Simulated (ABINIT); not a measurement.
# SnS2 (Berndtite-2T): a self-consistent loop beyond G0W0, cycle by cycle

Aim: iterate the self-energy on SnS2 (Berndtite-2T) and follow the gap from cycle to cycle.

Calculated with ABINIT 10.8.3; PBEsol and many-body steps on it, plane waves.

The database entry behind the starting cell differs from later determinations by our own check (c about 0.5 % short), so it need not match the best structure at ambient conditions.

## (1) Starting point

The structure is trigonal, space group P-3m1 (No. 164). Conventional cell: a = 3.639 Å, b = 3.639 Å, c = 5.868 Å, α = 90.00°, β = 90.00°, γ = 120.00°. Sn has 6 S at 2.56 Å nearest. Nearest to S lie 3 Sn at 2.56 Å. Farther neighbours and most contacts between anions are not listed.

The cell and positions come from the Crystallography Open Database and are kept as given unless a step says otherwise.

## (2) Empty states on the mesh, 3×3×2 mesh, 106 bands

This step: ABINIT 10.8.3; DFT, PBEsol, plane waves, norm-conserving pseudopotentials.

The sums over transitions need many empty states on a uniform mesh; this step solves for them.

The input, run.abi:

```
acell 3*1.0 Angstrom
rprim 
  3.639000000016 -0.000000000004 0.000000000000
  -1.819500000005 3.151466444388 0.000000000000
  0.000000000000 0.000000000000 5.868000000000
ntypat 2
znucl 50 16
natom 3
typat 1 2 2
xred 
  0.000000000000 0.000000000000 0.000000000000
  0.333333333333 0.666666666667 0.250000000000
  0.666666666667 0.333333333333 0.750000000000
pp_dirpath "pseudos"
pseudos "Sn.upf, S.upf"
ecut 38
ngkpt 3 3 2
nshiftk 1
shiftk 0 0 0
kptopt 1
chksymbreak 0
iscf -2
irdden 1
istwfk *1
nband 106
nbdbuf 8
tolwfr 1e-09
nstep 60
prtvol 0
indata_prefix "in"
outdata_prefix "out"
tmpdata_prefix "tmp"
```

The run is started by

```sh
$ OMP_NUM_THREADS=1 mpirun -n 8 abinit run.abi > log
```

Numbers of over 12 decimals in the logs are rounded to 6 here.

The program printed:

```text
.Version 10.8.3 of ABINIT. v10.8.2 released Aug 2026.

 Symmetries : space group P-3 m 1 (#164); Bravais hP (primitive hexag.)
[... echo of the input left out ...]
== DATASET  1 ==================================================================
-   mpi_nproc: 8, omp_nthreads: 1 (-1 if OMP is not activated)
-    --> not optimal distribution: autoparal keyword recommended in input file <--

--- !DatasetInfo
iteration_state: {dtset: 1, }
dimensions: {natom: 3, nkpt: 6, mband: 106, nsppol: 1, nspinor: 1, nspden: 1, mpw: 5155, }
cutoff_energies: {ecut:  38.0, pawecutdg:  -1.0, }
[...]
2.09585    2.10650    2.10650    2.11361    2.12843    2.14497    2.20062    2.22923
   2.22923    2.25519    2.25519    2.26107    2.27530    2.27530    2.32190    2.34606
   2.35872    2.35923
 prteigrs : prtvol=0 or 1, do not print more k-points.

== END DATASET(S) ==============================================================
================================================================================

 -outvars: echo values of variables after computation  --------
            nband         106
             nkpt           6
          spgroup         164
 [... the other variables as echoed above ...]

 Calculation completed.
```

It took 17 s on 8 MPI ranks of Arm Neoverse V1, shared host; peak memory 0.67 GiB; 2.3 min of CPU time.

This step gave:

- gap: 1.819 eV
- k of the valence top: 0, 0, 0
- k of the conduction bottom: 0.3333, 0, 0.5
- least direct gap: 1.859 eV
- k points computed: 6
- lowest point of the top converged band, above the valence top: 56.5428 eV

On this mesh the gap is 1.819 eV.

The density comes from a self-consistent run that is not shown.

## (3) Screening, 3×3×2 mesh, 98 bands, screening to 130.6 eV

The RPA dielectric matrix is built and inverted for each q.

This step: RPA screening on PBEsol, plane waves, norm-conserving pseudopotentials.

run.abi, as its differences from that of step 2:

```diff
@@ -21,10 +21,11 @@
 chksymbreak 0
-iscf -2
-irdden 1
 istwfk *1
-nband 106
-nbdbuf 8
-tolwfr 1e-09
-nstep 60
-prtvol 0
+occopt 1
+irdwfk 1
+optdriver 3
+nband 98
+ecuteps 4.8
+inclvkb 2
+awtr 1
+symchi 1
 indata_prefix "in"
```

The program printed:

```text
.Version 10.8.3 of ABINIT. v10.8.2 released Aug 2026.

 Symmetries : space group P-3 m 1 (#164); Bravais hP (primitive hexag.)
[... echo of the input left out ...]
== DATASET  1 ==================================================================
-   mpi_nproc: 8, omp_nthreads: 1 (-1 if OMP is not activated)

--- !DatasetInfo
iteration_state: {dtset: 1, }
dimensions: {natom: 3, nkpt: 6, mband: 98, nsppol: 1, nspinor: 1, nspden: 1, mpw: 5155, }
cutoff_energies: {ecut:  38.0, pawecutdg:  -1.0, }
electrons: {nelect:   3.40000000E+01, charge:   0.00000000E+00, occopt:   1.00000000E+00, tsmear:   1.00000000E-02, }

 SCREENING: Calculation of the susceptibility and dielectric matrices

 Based on a program developped by R.W. Godby, V. Olevano, G. Onida, and L. Reining.
 Incorporated in ABINIT by V. Olevano, G.-M. Rignanese, and M. Torrent.
.Using double precision arithmetic ; gwpc =  8

[... cell and pseudopotentials left out ...]
--------------------------------------------------------------------------------

 ==== K-mesh for the wavefunctions ====
 Number of points in the irreducible wedge :     6
[... list of points left out ...]
 Together with 12 symmetry operations and time-reversal symmetry
 yields    18 points in the full Brillouin Zone.

 ==== Q-mesh for the screening function ====
 Number of points in the irreducible wedge :     6
[... list of points left out ...]
 Together with 12 symmetry operations and time-reversal symmetry
 yields    18 points in the full Brillouin Zone.

 setmesh: FFT mesh size selected  =    24x   24x   45
          total number of points  =        25920

 vcoul_init : cutoff-mode = AUXILIARY_FUNCTION
 q-points for optical limit:   1
     1)      0.000010    0.000020    0.000030

- screening: taking advantage of time-reversal symmetry
- Maximum band index for partially occupied states nbvw = 17
- Remaining bands to be divided among processors   nbcw = 81
- Number of bands treated by each node ~10

 Number of electrons calculated from density =   34.0000; Expected =   34.0000
 average of density, n =  0.074868
 r_s =    1.4719
 omega_plasma =   26.3939 [eV]

 calculating chi0 at frequencies [eV] :
  1    0.000000E+00    0.000000E+00
  2    0.000000E+00    2.639395E+01

--------------------------------------------------------------------------------
  q-point number  1        q = ( 0.000000, 0.000000, 0.000000) [r.l.u.]
--------------------------------------------------------------------------------
[... chi0 elements left out ...]
 For q-point:  0.000010 0.000020 0.000030
  dielectric constant =  11.8651
  dielectric constant without local fields =  13.7654

  Average fulfillment of the sum rule on Im[epsilon] for q-point    1 :     56.27  [%]
[... wings left out ...]
  q-point number  2        q = ( 0.333333, 0.000000, 0.000000) [r.l.u.]
--------------------------------------------------------------------------------
[... chi0 elements left out ...]
  Average fulfillment of the sum rule on Im[epsilon] for q-point    2 :     61.34  [%]

 [... 4 further q-points ...]
```

Run time: 12 s. Hardware: 8 MPI ranks; peak memory 1.4 GiB.

Numbers from this step:

| Quantity | Value |
| --- | --- |
| ε∞ with local fields, on this mesh, along the program's q direction | 11.87 |
| the same without local fields | 13.77 |
| plasma frequency | 26.39 eV |
| plane waves in the screening matrix | 245 |

Local fields lower ε∞ by 14 %. On a Γ-centred mesh this coarse the value itself is usually too large, while a short band sum pulls it down.

## (4) G0W0

The self-energy is evaluated for the states that the input lists, and the levels follow from it, in one-shot runs by the linearised quasiparticle equation.

This step: G0W0 on PBEsol, plane waves, norm-conserving pseudopotentials.

run.abi, as its differences from that of step 3:

```diff
@@ -24,8 +24,17 @@
 irdwfk 1
-optdriver 3
+optdriver 4
 nband 98
+gwcalctyp 0
+ecutsigx 38
+symsigma 1
+nkptgw 2
+kptgw 
+  0.0000000000 0.0000000000 0.0000000000
+  0.3333333333 0.0000000000 0.5000000000
+bdgw 
+  15 19
+  16 19
 ecuteps 4.8
-inclvkb 2
-awtr 1
-symchi 1
+irdscr 1
+ppmodel 1
 indata_prefix "in"
```

The program printed:

```text
.Version 10.8.3 of ABINIT. v10.8.2 released Aug 2026.

 Symmetries : space group P-3 m 1 (#164); Bravais hP (primitive hexag.)
[... echo of the input left out ...]
== DATASET  1 ==================================================================
-   mpi_nproc: 8, omp_nthreads: 1 (-1 if OMP is not activated)

--- !DatasetInfo
iteration_state: {dtset: 1, }
dimensions: {natom: 3, nkpt: 6, mband: 98, nsppol: 1, nspinor: 1, nspden: 1, mpw: 5155, }
cutoff_energies: {ecut:  38.0, pawecutdg:  -1.0, }
electrons: {nelect:   3.40000000E+01, charge:   0.00000000E+00, occopt:   1.00000000E+00, tsmear:   1.00000000E-02, }

 SIGMA: Calculation of the GW corrections

 Based on a program developped by R.W. Godby, V. Olevano, G. Onida, and L. Reining.
 Incorporated in ABINIT by V. Olevano, G.-M. Rignanese, and M. Torrent.
.Using double precision arithmetic ; gwpc =  8

[... cell and pseudopotentials left out ...]
--------------------------------------------------------------------------------

 ==== K-mesh for the wavefunctions ====
 Number of points in the irreducible wedge :     6
[... list of points left out ...]
 Together with 12 symmetry operations and time-reversal symmetry
 yields    18 points in the full Brillouin Zone.

 ==== Q-mesh for screening function ====
 Number of points in the irreducible wedge :     6
[... list of points left out ...]
 Together with 12 symmetry operations and time-reversal symmetry
 yields    18 points in the full Brillouin Zone.

 vcoul_init : cutoff-mode = AUXILIARY_FUNCTION
 q-points for optical limit:   1
     1)      0.000010    0.000020    0.000030
 setmesh: FFT mesh size selected  =    36x   36x   64
          total number of points  =        82944

 Number of electrons calculated from density =   34.0000; Expected =   34.0000
 average of density, n =  0.074868
 r_s =    1.4719
 omega_plasma =   26.3939 [eV]

 === KS Band Gaps ===
  >>>> For spin  1
   Minimum direct gap =   1.8593 [eV], located at k-point      :   0.0000  0.0000  0.0000
   Fundamental gap    =   1.8187 [eV], Top of valence bands at :   0.0000  0.0000  0.0000
                                       Bottom of conduction at :   0.3333  0.0000  0.5000
 SIGMA fundamental parameters:
 PLASMON POLE MODEL  1
 number of plane-waves for SigmaX                 5155
 number of plane-waves for SigmaC and W            245
 number of plane-waves for wavefunctions          5155
 number of bands                                    98
 number of independent spin polarizations            1
 number of spinorial components                      1
 number of k-points in IBZ                           6
 number of q-points in IBZ                           6
 number of symmetry operations                      12
 number of k-points in BZ                           18
 number of q-points in BZ                           18
 number of frequencies for dSigma/dE                 9
 frequency step for dSigma/dE [eV]                0.25
 number of omega for Sigma on real axis              0
 max omega for Sigma on real axis  [eV]           0.00
 zcut for avoiding poles [eV]                     0.10

 EPSILON^-1 parameters (SCR file):
 dimension of the eps^-1 matrix on file            245
 dimension of the eps^-1 matrix used               245
 number of plane-waves for wavefunctions          5155
 number of bands                                    98
 number of q-points in IBZ                           6
 number of frequencies                               2
 number of real frequencies                          1
 number of imag frequencies                          1

 matrix elements of self-energy operator (all in [eV])

 Perturbative Calculation

--- !SelfEnergy_ee
iteration_state: {dtset: 1, }
kpoint     : [   0.000,    0.000,    0.000, ]
spin       : 1
KS_gap     :    1.859
QP_gap     :    2.863
Delta_QP_KS:    1.003
data: !SigmaeeData |
     Band     E0 <VxcDFT>   SigX SigC(E0)      Z dSigC/dE  Sig(E)    E-E0       E
       15   4.435 -13.574 -16.290   2.279   0.770  -0.299 -13.911  -0.337   4.099
       16   4.435 -13.574 -16.290   2.279   0.770  -0.299 -13.911  -0.337   4.099
       17   4.824 -13.400 -16.051   2.190   0.771  -0.297 -13.756  -0.355   4.469
       18   6.683 -13.131  -8.840  -3.478   0.797  -0.254 -12.483   0.648   7.331
       19   8.331 -11.117  -6.266  -4.083   0.809  -0.236 -10.496   0.621   8.952

--- !SelfEnergy_ee
iteration_state: {dtset: 1, }
kpoint     : [   0.333,    0.000,    0.500, ]
spin       : 1
KS_gap     :    2.369
QP_gap     :    3.355
Delta_QP_KS:    0.987
data: !SigmaeeData |
     Band     E0 <VxcDFT>   SigX SigC(E0)      Z dSigC/dE  Sig(E)    E-E0       E
       16   3.724 -12.645 -15.550   2.386   0.771  -0.297 -13.046  -0.401   3.324
       17   4.274 -13.273 -16.028   2.282   0.770  -0.298 -13.637  -0.364   3.910
       18   6.643 -12.888  -8.910  -3.195   0.795  -0.257 -12.265   0.623   7.265
       19   9.670 -11.087  -6.245  -4.142   0.803  -0.246 -10.525   0.562  10.232

== END DATASET(S) ==============================================================
================================================================================

 -outvars: echo values of variables after computation  --------
           etotal      0.0000000000E+00
            nband          98
             nkpt           6
          spgroup         164
 [... the other variables as echoed above ...]

 Calculation completed.
```

Wall time 6 s (8 MPI ranks); peak memory 1 GiB; 47 s of CPU time.

Numbers from this step:

- G0W0 gap on the points computed: 2.796 eV
- starting gap on the mesh: 1.819 eV
- k of the valence top: 0, 0, 0
- k of the conduction bottom: 0.3333, 0, 0.5
- Z at the valence top: 0.771
- Z at the conduction bottom: 0.795
- least direct G0W0 gap on the computed points: 2.862 eV

The gap on the mesh goes from 1.82 eV to 2.80 eV, a correction of +0.98 eV.

## (5) evGW0, cycle 1

This step: evGW0 on PBEsol, plane waves, norm-conserving pseudopotentials.

run.abi, as its differences from that of step 4:

```diff
@@ -26,12 +26,20 @@
 nband 98
-gwcalctyp 0
+gwcalctyp 10
 ecutsigx 38
 symsigma 1
-nkptgw 2
+nkptgw 6
 kptgw 
   0.0000000000 0.0000000000 0.0000000000
+  0.3333333333 0.0000000000 0.0000000000
+  0.3333333333 0.3333333333 0.0000000000
+  0.0000000000 0.0000000000 0.5000000000
   0.3333333333 0.0000000000 0.5000000000
+  0.3333333333 0.3333333333 0.5000000000
 bdgw 
-  15 19
-  16 19
+  12 21
+  12 21
+  12 21
+  12 21
+  12 21
+  12 21
 ecuteps 4.8
```

The program printed:

```text
.Version 10.8.3 of ABINIT. v10.8.2 released Aug 2026.

 Symmetries : space group P-3 m 1 (#164); Bravais hP (primitive hexag.)
[... echo of the input left out ...]
== DATASET  1 ==================================================================
-   mpi_nproc: 8, omp_nthreads: 1 (-1 if OMP is not activated)

--- !DatasetInfo
iteration_state: {dtset: 1, }
dimensions: {natom: 3, nkpt: 6, mband: 98, nsppol: 1, nspinor: 1, nspden: 1, mpw: 5155, }
cutoff_energies: {ecut:  38.0, pawecutdg:  -1.0, }
electrons: {nelect:   3.40000000E+01, charge:   0.00000000E+00, occopt:   1.00000000E+00, tsmear:   1.00000000E-02, }

 SIGMA: Calculation of the GW corrections

 Based on a program developped by R.W. Godby, V. Olevano, G. Onida, and L. Reining.
 Incorporated in ABINIT by V. Olevano, G.-M. Rignanese, and M. Torrent.
.Using double precision arithmetic ; gwpc =  8

[... cell and pseudopotentials left out ...]
--------------------------------------------------------------------------------

 ==== K-mesh for the wavefunctions ====
 Number of points in the irreducible wedge :     6
[... list of points left out ...]
 Together with 12 symmetry operations and time-reversal symmetry
 yields    18 points in the full Brillouin Zone.

 ==== Q-mesh for screening function ====
 Number of points in the irreducible wedge :     6
[... list of points left out ...]
 Together with 12 symmetry operations and time-reversal symmetry
 yields    18 points in the full Brillouin Zone.

 vcoul_init : cutoff-mode = AUXILIARY_FUNCTION
 q-points for optical limit:   1
     1)      0.000010    0.000020    0.000030
 setmesh: FFT mesh size selected  =    36x   36x   64
          total number of points  =        82944

 Number of electrons calculated from density =   34.0000; Expected =   34.0000
[...]
KS_gap     :    2.369
QP_gap     :    3.355
Delta_QP_KS:    0.987
data: !SigmaeeData |
     Band     E_DFT   <VxcDFT>   E(N-1)  <Hhartree>   SigX  SigC[E(N-1)]    Z     dSigC/dE  Sig[E(N)]  DeltaE  E(N)_pert E(N)_diago
[...]
--- !SelfEnergy_ee
iteration_state: {dtset: 1, }
kpoint     : [   0.333,    0.333,    0.500, ]
spin       : 1
KS_gap     :    3.399
QP_gap     :    4.471
Delta_QP_KS:    1.072
data: !SigmaeeData |
     Band     E_DFT   <VxcDFT>   E(N-1)  <Hhartree>   SigX  SigC[E(N-1)]    Z     dSigC/dE  Sig[E(N)]  DeltaE  E(N)_pert E(N)_diago
[...]
20    10.069   -11.169    10.069    21.238    -6.350    -4.085     0.805    -0.242   -10.579     0.590    10.660    10.803
       21    11.817   -12.031    11.817    23.848    -6.511    -4.600     0.788    -0.269   -11.306     0.725    12.542    12.738

 New Fermi energy :        2.166079E-01 Ha ,    5.894202E+00 eV

 === QP Band Gaps ===
  >>>> For spin  1
   Minimum direct gap =   3.1330 [eV], located at k-point      :   0.0000  0.0000  0.0000
   Fundamental gap    =   3.0625 [eV], Top of valence bands at :   0.0000  0.0000  0.0000
                                       Bottom of conduction at :   0.3333  0.0000  0.5000

 writing QP data on file : out_QPS

 Convergence of QP corrections
 >>>>> For spin  1 <<<<<
.  kptgw no:  1; Maximum DeltaE = (  60.924  61.989) for band index:  9
.  kptgw no:  2; Maximum DeltaE = (   0.621  -0.001) for band index:  9
.  kptgw no:  3; Maximum DeltaE = (   0.771  -0.005) for band index: 10
.  kptgw no:  4; Maximum DeltaE = (   0.721   0.000) for band index: 10
.  kptgw no:  5; Maximum DeltaE = (   0.795  -0.001) for band index: 10
.  kptgw no:  6; Maximum DeltaE = (   0.629   0.000) for band index: 10

== END DATASET(S) ==============================================================
================================================================================

 -outvars: echo values of variables after computation  --------
           etotal      0.0000000000E+00
            nband          98
             nkpt           6
          spgroup         164
 [... the other variables as echoed above ...]

 Calculation completed.
```

Run time: 25 s. Hardware: 8 MPI ranks; peak memory 1.8 GiB.

Numbers from this step:

* quasiparticle gap on the mesh: 3.062 eV
* gap of the density functional on the mesh: 1.819 eV
* k of the valence top: 0, 0, 0
* k of the conduction bottom: 0.3333, 0, 0.5
* Z at the valence top: 0.771
* Z at the conduction bottom: 0.795
* least direct quasiparticle gap on the computed points: 3.133 eV

Against G0W0 in ABINIT (3×3×2 mesh, 98 bands, screening to 130.6 eV, Godby-Needs plasmon pole), the gap moves by +0.266 eV. This first cycle still uses the starting levels; it takes the full correction, at all points of the mesh, and its linearised value is 2.796 eV.

## (6) evGW0, cycle 2

The corrected levels of the last cycle go back in.

run.abi, as its differences from that of step 5:

```diff
@@ -47,2 +47,3 @@
 ppmodel 1
+irdqps 1
 indata_prefix "in"
```

The program printed:

```text
.Version 10.8.3 of ABINIT. v10.8.2 released Aug 2026.

 Symmetries : space group P-3 m 1 (#164); Bravais hP (primitive hexag.)
[... echo of the input left out ...]
== DATASET  1 ==================================================================
-   mpi_nproc: 8, omp_nthreads: 1 (-1 if OMP is not activated)

--- !DatasetInfo
iteration_state: {dtset: 1, }
dimensions: {natom: 3, nkpt: 6, mband: 98, nsppol: 1, nspinor: 1, nspden: 1, mpw: 5155, }
cutoff_energies: {ecut:  38.0, pawecutdg:  -1.0, }
[...]
.  kptgw no:  4; Maximum DeltaE = (   0.057   0.000) for band index:  7
.  kptgw no:  5; Maximum DeltaE = (  -0.090   0.001) for band index: 10
.  kptgw no:  6; Maximum DeltaE = (   0.050   0.000) for band index:  7

== END DATASET(S) ==============================================================
================================================================================

 -outvars: echo values of variables after computation  --------
           etotal      0.0000000000E+00
            nband          98
             nkpt           6
          spgroup         164
 [... the other variables as echoed above ...]

 Calculation completed.
```

It took 25 s on 8 MPI ranks; peak memory 1.8 GiB; 3.4 min of CPU time.

This step gave:

* quasiparticle gap on the mesh: 2.894 eV
* gap of the density functional on the mesh: 1.819 eV
* k of the valence top: 0, 0, 0
* k of the conduction bottom: 0.3333, 0, 0.5
* least direct quasiparticle gap on the computed points: 2.964 eV

Against the cycle before, the gap moves by −0.168 eV.

(Continued in part 2 of 3.)

[Paths, hosts, dates, memory and timing lines, banners, echoed tables and standing remarks are left out of the program output.]

[Logs are printed without paths, hosts, clocks, repeated set-up lines and the standing remarks that a program may print on its own settings, such as how far it seeks lower states.]

[Runs of the session that timed out or met a known fault of the program may be left out.]

[Hosts, paths, dates, database ids (printed as entryN), source tags and the programs' standing remarks are cut or masked in the printed files.]

[G0W0 gaps are taken among the corrected bands and points alone; a level outside them can change the order at an edge.]

[Where the unnamed code stands beside ABINIT at settings called matched, ABINIT's density can come from a denser mesh and the files from another edition; pairs whose starting gaps differed by over 0.03 eV were left out, so agreement reads better than it is.]
